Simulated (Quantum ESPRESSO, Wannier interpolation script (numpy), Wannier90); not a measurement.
# AlFe: Hall response at cheaper and tighter settings, part 2 of 2

Aim: repeat the whole chain for AlFe with tighter settings, and see what each step buys.

Quantum ESPRESSO and Wannier90; PBE, plane waves, spinors with spin–orbit coupling; Wannier interpolation.

So far. Step 7 (The state with spin–orbit coupling, Quantum ESPRESSO): Against the run before, the free energy moves by -190 meV an atom.

## 9. Sums over the zone

Level of this step: Wannier interpolation of PBE plane-wave DFT on spinors with spin-orbit coupling, PseudoDojo norm-conserving fully relativistic potentials; rigid bands, intrinsic parts; majority spin along the axis (Wannier interpolation script (numpy)).

The same sums are made on Wannier90's model.

berry.in reads:

```
seed = w
model = wannier90
reduce_mesh = true
fermi_energy = 13.59580
temperature = 200
threads = 4
electrons = 11
moments = -0.000 -0.000 -0.045  -0.000 -0.000 0.892
meshes = 35 35 35  70 70 70  110 110 110
outer_window = 3.03 52.07
frozen_window = 3.03 16.6
l_leaves_out = 4  # p shells of the metals
broadening = 0.1
plane = -0.5 -0.0 -0.5  1 0 0  0 0 1
plane_points = 61
node_window = 0.2
node_mesh = 14
```

Run with:

```bash
$ python berry.py berry.in
```

Log:

```text
Wannier interpolation of Berry-phase quantities

 bands 54, functions 26, k-points 125 (5 5 5), neighbours 6
 states in the outer window: 46 to 53; frozen: 12 to 14
 subspace: Omega_I = 18.4604 A^2 [...]; least singular value of the projections 3.34e-01; [...]; share on the trial orbitals 0.9743
 total spread 32.0948 A^2
   n      centre (A)                     spread (A^2)
   1    0.0000    0.0000    0.0000     1.4865
   2    0.0000    0.0000    0.0000     1.4820
   3    0.0000    0.0000    0.0000     1.4847
   4    0.0000    0.0000    0.0000     1.4639
   5    0.0000    0.0000    0.0000     1.4847
   6    0.0000    0.0000    0.0000     1.4639
[...]
sums are averaged over 16 operations of the point group (8 with time reversal)
 Fermi level of the model for 11 electrons at 200 K: 13.5733 eV (-23 meV from the typed one)
 model ready after 7 s

 anomalous Hall conductivity at the Fermi level (S/cm)
   mesh            T = 0: yz          zx          xy    |  T: yz          zx          xy       seconds   points summed
   35   35   35          0.0         0.0       203.2  |         0.0         0.0       190.1      12.7     42875
   70   70   70          0.0         0.0       446.8  |         0.0         0.0       365.1      10.6     36000
  110  110  110          0.0         0.0       382.6  |         0.0         0.0       284.7      35.0    117000
 mesh 35 35 35: spin Hall z:xy x:yz y:zx     119.4     301.9     228.4; orbital    1339.0    1441.4    1477.6; Nernst   0.000   0.000  -1.383
 mesh 70 70 70: spin Hall z:xy x:yz y:zx     146.4     346.8     301.9; orbital    1307.6    1549.0    1627.6; Nernst   0.000   0.000  -1.982
 mesh 110 110 110: spin Hall z:xy x:yz y:zx     135.9     315.6     286.0; orbital    1326.8    1492.3    1553.1; Nernst   0.000   0.000  -1.394
 largest part removed by the averaging on the shifted mesh 35 35 35 (noise of model and mesh): ahc 2, shc 92, ohc 17

 at the Fermi level, T = 200 K: states below 11.001, density of states 2.328 /eV a cell
 anomalous Nernst conductivity yz zx xy (A/(m K)):     0.000     0.000    -1.394
 plasma energies xx yy zz (eV):    5.210    5.210    5.215
 spin moment of the model (muB):    0.000    0.000    0.796
 orbital moment about the atoms (muB):   0.0000   0.0000   0.0566
 spin Hall conductivity ((hbar/e) S/cm); rows current, columns field
   x         0.0        0.0        0.0
             0.0        0.0      315.6
             0.0     -286.0        0.0
   y         0.0        0.0     -315.6
             0.0        0.0        0.0
           286.0        0.0        0.0
   z         0.0      135.9        0.0
          -135.9        0.0        0.0
             0.0        0.0        0.0
 orbital (atom-centred) Hall conductivity ((hbar/e) S/cm); rows current, columns field
   x         0.0        0.0        0.0
             0.0        0.0     1492.3
             0.0    -1553.1        0.0
   y         0.0        0.0    -1492.3
             0.0        0.0        0.0
          1553.1        0.0        0.0
   z         0.0     1326.8        0.0
         -1326.8        0.0        0.0
             0.0        0.0        0.0
[...]
curvature map on 61 x 61 points: largest |Omega| x y z (A^2)       12.7        0.0       11.7

 touching points of neighbouring bands within 0.2 eV: 40 found (4 s; the search isn't exhaustive)
    k (fractional)              lower band  E-EF (eV)  Chern number
   0.5000  -0.5000  -0.4975        7       0.168 line or unresolved
   0.0118  -0.1914   0.0000       10       0.080 line or unresolved
  -0.1914   0.0118   0.0000       10       0.080 line or unresolved
   0.0121   0.2403   0.0000       10      -0.079 line or unresolved
   0.2403   0.0121   0.0000       10      -0.079 line or unresolved
  -0.3607   0.3607   0.3643       11       0.056       -1
   0.3607  -0.3607   0.3643       11       0.056       -1
   0.1706   0.1706   0.1718       11      -0.125 line or unresolved
   0.4998   0.4998   0.4975        7       0.168 line or unresolved
  -0.1706  -0.1706  -0.1718       11      -0.125 line or unresolved
  -0.4838  -0.4838  -0.1421       11       0.177 line or unresolved
  -0.3563  -0.3563  -0.4211       10       0.039       -1
   0.3604   0.4905   0.3605        9       0.052 line or unresolved
   0.4905   0.3604   0.3605        9       0.052 line or unresolved
   0.3688  -0.4810   0.5000        8       0.162 line or unresolved
  -0.4810   0.3688   0.5000        8       0.162 line or unresolved
   0.5000  -0.5000   0.3701        8       0.176 line or unresolved
  -0.3607  -0.3607  -0.3643       11       0.056       +1
   0.2733  -0.0141   0.0000       10      -0.182 line or unresolved
  -0.0141   0.2733   0.0000       10      -0.182 line or unresolved
  -0.3697   0.3697   0.3659       10       0.081       +1
   0.3697  -0.3697   0.3659       10       0.081       +1
   0.3563   0.3563  -0.4211       10       0.039       -1
   0.3607   0.3607   0.3643       11       0.056       -1
   0.3697   0.3697   0.3659       10       0.081       +1
  -0.3361   0.4100   0.5000        8      -0.170 line or unresolved
   0.4100  -0.3361  -0.5000        8      -0.170 line or unresolved
  -0.4905  -0.3604  -0.3605        9       0.052 line or unresolved
  -0.3604  -0.4905  -0.3605        9       0.052 line or unresolved
   0.0127   0.1672   0.0000       10       0.157 line or unresolved
   0.1672   0.0127   0.0000       10       0.157 line or unresolved
  -0.3429  -0.4184   0.5000        8      -0.104 line or unresolved
  -0.4184  -0.3429   0.5000        8      -0.104 line or unresolved
  -0.2699  -0.1300  -0.5000       11      -0.113 line or unresolved
  -0.1300  -0.2699  -0.5000       11      -0.113 line or unresolved
   0.5000  -0.5000  -0.3701        8       0.176 line or unresolved
   0.2316   0.1547  -0.5000       11      -0.100 line or unresolved
   0.1547   0.2316  -0.5000       11      -0.100 line or unresolved
   0.1706  -0.1706   0.1718       11      -0.125 line or unresolved
  -0.1706   0.1706   0.1718       11      -0.125 line or unresolved

 done after 74 s
```

Run time: 74 s. Hardware: 4 threads of Arm Neoverse V2, shared host; peak memory 0.4 GiB; 4.4 min of CPU time.

The model could not be held against a path, so its sums are not taken as properties.

Numbers from this step:

```yaml
least_singular_value_of_the_projections: 0.3341
```

## 10. Self-consistent run, Quantum ESPRESSO

The chain is run anew with the cutoff, the self-consistent mesh, the Wannier mesh and the top of the frozen window raised together, so their effects aren't told apart.

Starting order: parallel moments, majority spin along (0.00, 0.00, 1.00).

scf.in reads:

```
&control
  calculation = 'scf', prefix = 'w', outdir = './tmp', pseudo_dir = './pseudo'
/
&system
  ibrav = 0, nat = 2, ntyp = 2
  ecutwfc = 90
  occupations = 'smearing', smearing = 'fd', degauss = 0.003675
  nbnd = 37
  noncolin = .true., lspinorb = .true.
  starting_magnetization(2) = 0.262, angle1(2) = 0.0000, angle2(2) = 0.0000
/
&electrons
  conv_thr = 1e-09, mixing_beta = 0.4, mixing_mode = 'plain', electron_maxstep = 100
/
CELL_PARAMETERS angstrom
 2.91000000 0.00000000 0.00000000
 0.00000000 2.91000000 0.00000000
 0.00000000 0.00000000 2.91000000
ATOMIC_SPECIES
 Al 1.0 Al.upf
 Fe 1.0 Fe.upf
ATOMIC_POSITIONS crystal
 Al 0.00000000 0.00000000 0.00000000
 Fe 0.50000000 0.50000000 0.50000000
K_POINTS automatic
 9 9 9 0 0 0
```

Run with:

```bash
$ OMP_NUM_THREADS=1 mpirun -n 4 pw.x -nk 4 -in scf.in > scf.out
```

Log:

```text
[excerpt: banner, timings and solver notes left out]
[banner, memory and clock lines left out]
     bravais-lattice index     =            0
     lattice parameter (alat)  =       5.4991  a.u.
     unit-cell volume          =     166.2936 (a.u.)^3
     number of atoms/cell      =            2
     number of atomic types    =            2
     number of electrons       =        19.00
[...]
xc contribution           =     -37.78068004 Ry
     ewald contribution        =    -150.72816090 Ry
     total magnetization       =     0.00    -0.00     0.71 Bohr mag/cell
     absolute magnetization    =     0.86 Bohr mag/cell
     convergence has been achieved in  33 iterations
     XML data file, charge density, pseudopotentials, collected wavefunctions
                                        0.00s GPU  (    1980 calls)
                                        0.00s GPU  (    1980 calls)
[key lines of the parts left out:]
!    total energy              =    -255.32010965 Ry
the Fermi energy is    13.5253 ev
```

Elapsed: 2.3 min, on 4 MPI ranks; 9.2 min of CPU time.

Read from the output:

| Quantity | Value |
| --- | --- |
| Fermi energy | 13.53 eV |
| magnetization | 0, 0, 0.71 μB |
| absolute magnetization | 0.86 μB |

The largest moment ends at 0.77 μB, far under the largest typed one.

Against the run before, the free energy moves by -24 meV an atom.

## 11. Wannier90

Wannier90 is run for this member, with no localisation steps.

w.win reads:

```
num_wann = 26
num_bands = 54
exclude_bands = 1-8
dis_win_max = 49.95
dis_froz_max = 17.53
dis_num_iter = 40
dis_conv_tol = 1e-7
dis_mix_ratio = 0.8
num_iter = 0
conv_tol = 1e-6
conv_window = 4
num_print_cycles = 50
guiding_centres = true
spinors = true
spn_formatted = true
write_u_matrices = true
begin projections
f=0.000000,0.000000,0.000000:s;p
f=0.500000,0.500000,0.500000:s;p;d
end projections
begin unit_cell_cart
ang
 2.91000000 0.00000000 0.00000000
 0.00000000 2.91000000 0.00000000
 0.00000000 0.00000000 2.91000000
end unit_cell_cart
begin atoms_frac
Al 0.00000000 0.00000000 0.00000000
Fe 0.50000000 0.50000000 0.50000000
end atoms_frac
mp_grid = 6 6 6
begin kpoints
 0.0000000000 0.0000000000 0.0000000000
 0.0000000000 0.0000000000 0.1666666667
 0.0000000000 0.0000000000 0.3333333333
 ... (the rest of the uniform mesh)
end kpoints
```

Run with:

```bash
$ OMP_NUM_THREADS=1 mpirun -n 4 wannier90.x w > wannier90.out
```

Log:

```text
[excerpt: banners, tables of k-points and intermediate centres left out]
                                    SYSTEM
                                    ------
                              Lattice Vectors (Ang)
                    a_1     2.910000   0.000000   0.000000
                    a_2     0.000000   2.910000   0.000000
                    a_3     0.000000   0.000000   2.910000
                   Unit Cell Volume:      24.64217  (Ang^3)
                        Reciprocal-Space Vectors (Ang^-1)
                    b_1     2.159170   0.000000   0.000000
[...]
 All done: wannier90 exiting
```

Wannier90's subspace iteration was stopped at its cap, which is common practice; the check of the interpolation is the first test of the model.

Numbers from this step:

- gauge-invariant spread: 20.27 Å²
- diagonal spread: 7.42e-6 Å²
- off-diagonal spread: 15.25 Å²
- total spread: 35.52 Å²

## 12. Interpolation on dense meshes

The same sums are made on Wannier90's model.

berry.in reads:

```
seed = w
model = wannier90
reduce_mesh = true
fermi_energy = 13.52533
temperature = 200
threads = 4
electrons = 11
moments = -0.000 0.000 -0.036  -0.000 -0.000 0.771
meshes = 36 36 36  72 72 72  108 108 108
outer_window = 3.03 49.95
frozen_window = 3.03 17.53
l_leaves_out = 4  # p shells of the metals
broadening = 0.1
plane = -0.5 -0.0 -0.5  1 0 0  0 0 1
plane_points = 61
node_window = 0.2
node_mesh = 14
```

Run with:

```bash
$ python berry.py berry.in
```

Log:

```text
Wannier interpolation of Berry-phase quantities

 bands 54, functions 26, k-points 216 (6 6 6), neighbours 6
 states in the outer window: 44 to 51; frozen: 12 to 18
 subspace: Omega_I = 20.2689 A^2 [...]; least singular value of the projections 3.32e-01; [...]; share on the trial orbitals 0.9663
 total spread 35.5218 A^2
   n      centre (A)                     spread (A^2)
   1    0.0000    0.0000    0.0000     1.7951
   2    0.0000    0.0000    0.0000     1.6828
   3    0.0000    0.0000    0.0000     1.6606
   4    0.0000    0.0000    0.0000     1.6367
   5    0.0000    0.0000    0.0000     1.6606
   6    0.0000    0.0000    0.0000     1.6367
[...]
sums are averaged over 16 operations of the point group (8 with time reversal)
 Fermi level of the model for 11 electrons at 200 K: 13.5313 eV (+6 meV from the typed one)
 model ready after 9 s

 anomalous Hall conductivity at the Fermi level (S/cm)
   mesh            T = 0: yz          zx          xy    |  T: yz          zx          xy       seconds   points summed
   36   36   36          0.0         0.0       171.4  |         0.0         0.0       180.2      14.2     46656
   72   72   72          0.0         0.0       306.0  |         0.0         0.0       441.6      13.0     42336
  108  108  108          0.0         0.0       457.2  |         0.0         0.0       385.6      36.3    118800
 mesh 36 36 36: spin Hall z:xy x:yz y:zx     116.9     239.6     228.0; orbital    1377.8    1297.6    1281.5; Nernst   0.000   0.000  -1.329
 mesh 72 72 72: spin Hall z:xy x:yz y:zx     169.8     245.4     213.3; orbital    1353.4    1292.3    1284.5; Nernst   0.000   0.000  -1.613
 mesh 108 108 108: spin Hall z:xy x:yz y:zx     156.9     245.4     220.4; orbital    1340.1    1327.5    1337.2; Nernst   0.000   0.000  -1.562
 largest part removed by the averaging on the shifted mesh 36 36 36 (noise of model and mesh): ahc 4, shc 46, ohc 174

 at the Fermi level, T = 200 K: states below 11.000, density of states 2.221 /eV a cell
 anomalous Nernst conductivity yz zx xy (A/(m K)):     0.000     0.000    -1.562
 plasma energies xx yy zz (eV):    5.379    5.379    5.383
 spin moment of the model (muB):    0.000    0.000    0.741
 orbital moment about the atoms (muB):   0.0000   0.0000   0.0549
 spin Hall conductivity ((hbar/e) S/cm); rows current, columns field
   x         0.0        0.0        0.0
             0.0        0.0      245.4
             0.0     -220.4        0.0
   y         0.0        0.0     -245.4
             0.0        0.0        0.0
           220.4        0.0        0.0
   z         0.0      156.9        0.0
          -156.9        0.0        0.0
             0.0        0.0        0.0
 orbital (atom-centred) Hall conductivity ((hbar/e) S/cm); rows current, columns field
   x         0.0        0.0        0.0
             0.0        0.0     1327.5
             0.0    -1337.2        0.0
   y         0.0        0.0    -1327.5
             0.0        0.0        0.0
          1337.2        0.0        0.0
   z         0.0     1340.1        0.0
         -1340.1        0.0        0.0
             0.0        0.0        0.0
[...]
curvature map on 61 x 61 points: largest |Omega| x y z (A^2)        3.6        0.0        9.7

 touching points of neighbouring bands within 0.2 eV: 40 found (5 s; the search isn't exhaustive)
    k (fractional)              lower band  E-EF (eV)  Chern number
   0.4894  -0.1137  -0.5000       11       0.019 line or unresolved
  -0.1138   0.4894  -0.5000       11       0.019 line or unresolved
  -0.3461   0.4760  -0.3462        9      -0.122 line or unresolved
   0.4760  -0.3461  -0.3462        9      -0.122 line or unresolved
  -0.4892   0.1080   0.5000       11      -0.012 line or unresolved
   0.1080  -0.4892   0.5000       11      -0.012 line or unresolved
  -0.1938   0.0124   0.0000       10       0.061 line or unresolved
   0.0124  -0.1938   0.0000       10       0.061 line or unresolved
   0.0126   0.2389   0.0000       10      -0.085 line or unresolved
   0.2389   0.0126   0.0000       10      -0.085 line or unresolved
   0.3536   0.3536   0.3572       11      -0.066       -1
   0.1705   0.1705   0.1717       11      -0.138 line or unresolved
  -0.4894  -0.1152  -0.5000       11       0.027 line or unresolved
  -0.1152  -0.4894  -0.5000       11       0.028 line or unresolved
   0.2275   0.1497   0.5000       11      -0.088 line or unresolved
   0.1497   0.2275   0.5000       11      -0.088 line or unresolved
   0.1000   0.4886   0.5000       11      -0.052 line or unresolved
   0.4886   0.1000  -0.5000       11      -0.052 line or unresolved
  -0.1705  -0.1705  -0.1717       11      -0.138 line or unresolved
   0.3536  -0.3536   0.3572       11      -0.066       -1
  -0.3536   0.3536   0.3572       11      -0.066       -1
  -0.0134   0.2550   0.0000       10      -0.136 line or unresolved
   0.2550  -0.0134   0.0000       10      -0.136 line or unresolved
   0.3618   0.3618   0.3579       10      -0.050       +1
  -0.3536  -0.3536  -0.3572       11      -0.066       +1
   0.1959   0.0124   0.0000       10       0.054 line or unresolved
   0.0124   0.1959   0.0000       10       0.054 line or unresolved
   0.3618  -0.3618  -0.3579       10      -0.050       -1
  -0.3618   0.3618  -0.3579       10      -0.050       -1
   0.4090   0.3525  -0.5000        8      -0.041 line or unresolved
   0.3525   0.4090  -0.5000        8      -0.041 line or unresolved
   0.1705  -0.1705   0.1717       11      -0.138 line or unresolved
  -0.1705   0.1705   0.1717       11      -0.138 line or unresolved
   0.3532  -0.4098  -0.5000        8      -0.033 line or unresolved
  -0.4098   0.3532  -0.5000        8      -0.033 line or unresolved
   0.0750   0.5000   0.4444       11      -0.167 line or unresolved
   0.5000   0.0750   0.4444       11      -0.167 line or unresolved
   0.2430   0.0128   0.0000       10      -0.098 line or unresolved
   0.0128   0.2430   0.0000       10      -0.098 line or unresolved
   0.3457  -0.3457  -0.4043       10      -0.112       -1

 done after 82 s
```

Elapsed: 82 s, on 4 threads; peak memory 0.43 GiB.

The model could not be held against a path, so its sums are not taken as properties.

Numbers from this step:

```
least singular value of the projections : 0.3316
```

## 13. Summary of results

```yaml
comparison: none obtained
```

Fewer than two runs gave values that stand (925.2 eV, SCF 6×6×6, Wannier 4×4×4: the model could not be checked on a path, 1047.6 eV, SCF 7×7×7, Wannier 5×5×5: the model could not be checked on a path and 1224.5 eV, SCF 9×9×9, Wannier 6×6×6: the model could not be checked on a path), so the series gives no comparison.

[Logs and program files are shortened in this print: banners, set-up blocks, solver, clock and traceback lines can be left out without a mark of their own.]

[Logs are printed without paths, hosts, clocks, repeated set-up lines and the standing remarks that a program may print on its own settings, such as how far it seeks lower states.]

[Hosts, paths, dates, database ids (printed as entryN), source tags and the programs' standing remarks are cut or masked in the printed files.]

[Where a cell is said to come from a database of computed structures, the database is the Materials Project.]

[Lattice constants of own cells that a recipe calls measured were typed without a cited source.]

[This study's Quantum ESPRESSO runs used version 7.5.]
